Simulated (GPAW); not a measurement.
# O K edges of Ti2MnO4, IrO2 and Bi2TeO2

What does the O K edge say about the empty states of the neighbours?

Each spectrum comes from a core-hole supercell calculation (GPAW, LDA (with +U on some cations), excited-electron core hole (neutral cell), supercells with 5.5 to 7.0 Å between holes, Gaussian full width 0.9 eV up to 4 eV, rising linearly to 3.5 eV at 25 eV, without spin-orbit coupling). Logs are left out.

## 1. The absorbers

| crystal | absorber's surroundings | own zero (eV) | rising edge (eV) | first and strongest maxima up to 24 eV above its own zero, eV (height) |
| --- | --- | --- | --- | --- |
| Ti2MnO4 (Fd-3m) | 1 Mn at 2.04 Å and 3 Ti at 2.07 Å (distorted tetrahedral, site symmetry 3m) | 526.4 | 526.4 | 0.9 eV (1.45), 2.9 eV (2.59), 5.6 eV (0.93) and 9.2 eV (1.84) |
| IrO2 (P4_2/mnm) | 1 Ir at 1.96 Å and 2 Ir at 2.00 Å (distorted trigonal planar, site symmetry m2m) | 525.8 | 526.6 | 2.7 eV (2.84) and 8.6 eV (1.84) |
| Bi2TeO2 (C2) | 4 Bi at 2.34 Å (tetrahedral, site symmetry 2) | 525.1 | 525.2 | 1.3 eV (2.95), 9.0 eV (0.98) and 14.2 eV (1.36) |

The rising edge is the photon energy at which the scaled intensity first reaches 0.6 (total-energy differences, less 8.8 eV, the free-atom term for the hole's spin; none where the hole was spin-polarised); it carries a common error. In the free atom LDA prices this hole about 4 eV below PBE, which is itself good to a few eV.

## 2. The spectra

Energy from 525.1 eV, the lowest zero; each curve has a mean of 1 over its first 20 eV:

```tsv
E (eV)	Ti2MnO4	IrO2	Bi2TeO2
-2.00	0.00	0.00	0.00
-1.25	0.00	0.00	0.00
-0.50	0.00	0.00	0.08
0.25	0.01	0.06	0.92
1.00	0.30	0.34	2.65
1.75	1.24	1.09	2.45
2.50	1.24	1.97	2.04
3.25	1.32	2.81	1.66
4.00	2.50	1.93	1.12
4.75	1.45	0.67	0.41
5.50	0.67	0.27	0.30
6.25	0.82	0.23	0.27
7.00	0.92	0.42	0.41
7.75	0.82	0.83	0.80
8.50	1.02	1.46	0.94
9.25	1.18	1.83	0.97
10.00	1.63	1.67	0.82
10.75	1.78	1.45	0.72
11.50	1.28	1.26	0.67
12.25	0.94	1.17	0.68
13.00	0.75	1.20	0.94
13.75	0.71	1.13	1.29
14.50	0.77	0.95	1.33
15.25	0.85	0.73	1.10
16.00	0.88	0.58	0.86
16.75	0.82	0.49	0.75
17.50	0.73	0.45	0.71
18.25	0.63	0.42	0.68
19.00	0.52	0.42	0.65
19.75	0.44	0.45	0.67
20.50	0.42	0.53	0.73
21.25	0.47	0.61	0.82
22.00	0.57	0.67	0.92
22.75	0.69	0.68	1.01
23.50	0.78	0.66	1.08
24.25	0.83	0.64	1.11
25.00	0.87	0.66	1.10
25.75	0.90	0.69	1.06
26.50	0.92	0.71	1.02
27.25	0.93	0.71	0.99
28.00	0.96	0.70	0.98
28.75	1.01	0.70	0.96
29.50	1.10	0.72	0.92
30.25	1.20	0.76	0.86
31.00	1.27	0.81	0.80
```

## 3. Reading

After the best relative shift (up to 4 eV allowed) the most alike pair, IrO2 (P4_2/mnm) and Ti2MnO4 (Fd-3m), differs by 31 % r.m.s., the least alike, Bi2TeO2 (C2) and IrO2 (P4_2/mnm), by 45 %. Between 0 and 20 eV on the axis shown, these two part most near 1.2 eV, where Bi2TeO2 (C2) is higher by 2.5. The rising edges span 1.4 eV, lowest for Bi2TeO2 (C2). For Ti2MnO4 (Fd-3m): a K edge sees empty p states; the first features are O p mixed into the empty d states of the Mn and Ti neighbours, and the broad ones above probably into the cations' higher empty bands. For IrO2 (P4_2/mnm): a K edge sees empty p states; the first features are O p mixed into the empty d states of the Ir neighbours, and the broad ones above probably into the cations' higher empty bands. For Bi2TeO2 (C2): a K edge sees empty p states on the absorber.

The hole lies in one spin channel, while the script sums the empty states of both and takes the lower zero; where the two channels are split, this blurs and shifts the curve. The spins start antiferromagnetically in a simple order, which needn't be the measured one; gap and edge can depend on it. Lifetime broadening is put in by hand, and intensities beyond about 20 eV depend on it. Meshes are coarse enough for small ripples in Ti2MnO4 (Fd-3m), IrO2 (P4_2/mnm) and Bi2TeO2 (C2). No gap over 0.35 eV is found on the unit cell's mesh (right for a metal, a fault of the functional for a small-gap or correlated insulator) in Ti2MnO4 (Fd-3m), IrO2 (P4_2/mnm) and Bi2TeO2 (C2). Some cells keep the holes under 6.5 Å apart, so shapes are probably not fully converged. The structures are entries of the Crystallography Open Database and the Materials Project (computed), used as given.

Measured cost of this study's runs, whether or not they are used above (GPAW, cutoff 500 eV), on shared hosts:

| run | level | formula | atoms | k-mesh | spectrum's k-mesh | empty bands | core hole | hardware | runs | wall time |
| --- | --- | --- | --- | --- | --- | --- | --- | --- | --- | --- |
| SCF | LDA | Bi2TeO2 | 5 | 7×7×4 | – | – | – | 4 MPI ranks of Arm Neoverse V2 | 1 | 30 s |
| SCF | LDA | Bi2TeO2 | 20 | 3×2×2 | – | – | – | 4 MPI ranks of Arm Neoverse V2 | 1 | 77 s |
| core-level spectrum | LDA | Bi2TeO2 | 20 | 3×2×2 | 3×3×3 | 243 | XCH | 4 MPI ranks of Arm Neoverse V2 | 1 | 9.6 min |
| SCF | LDA | IrO2 | 6 | 6×6×8 | – | – | – | 4 MPI ranks of Intel Xeon 6975P-C (Granite Rapids) | 1 | 12 s |
| SCF | LDA | IrO2 | 12 | 5×5×5 | – | – | – | 4 MPI ranks of Intel Xeon 6975P-C (Granite Rapids) | 1 | 37 s |
| core-level spectrum | LDA | IrO2 | 12 | 5×5×5 | 6×6×6 | 99 | XCH | 4 MPI ranks of Intel Xeon 6975P-C (Granite Rapids) | 1 | 2.2 min |
| SCF | LDA+U, spin-polarised | Ti2MnO4 | 14 | 3×3×3 | – | – | – | 4 MPI ranks of Arm Neoverse V2 | 2 | 45 to 48 s each |
| core-level spectrum | LDA+U, spin-polarised | Ti2MnO4 | 14 | 3×3×3 | 4×4×4 | 129 | XCH | 4 MPI ranks of Arm Neoverse V2 | 1 | 3.6 min |

[Logs are printed without paths, hosts, clocks, repeated set-up lines and the standing remarks that a program may print on its own settings, such as how far it seeks lower states.]

[Hosts, paths, dates, database ids (printed as entryN), source tags and the programs' standing remarks are cut or masked in the printed files.]
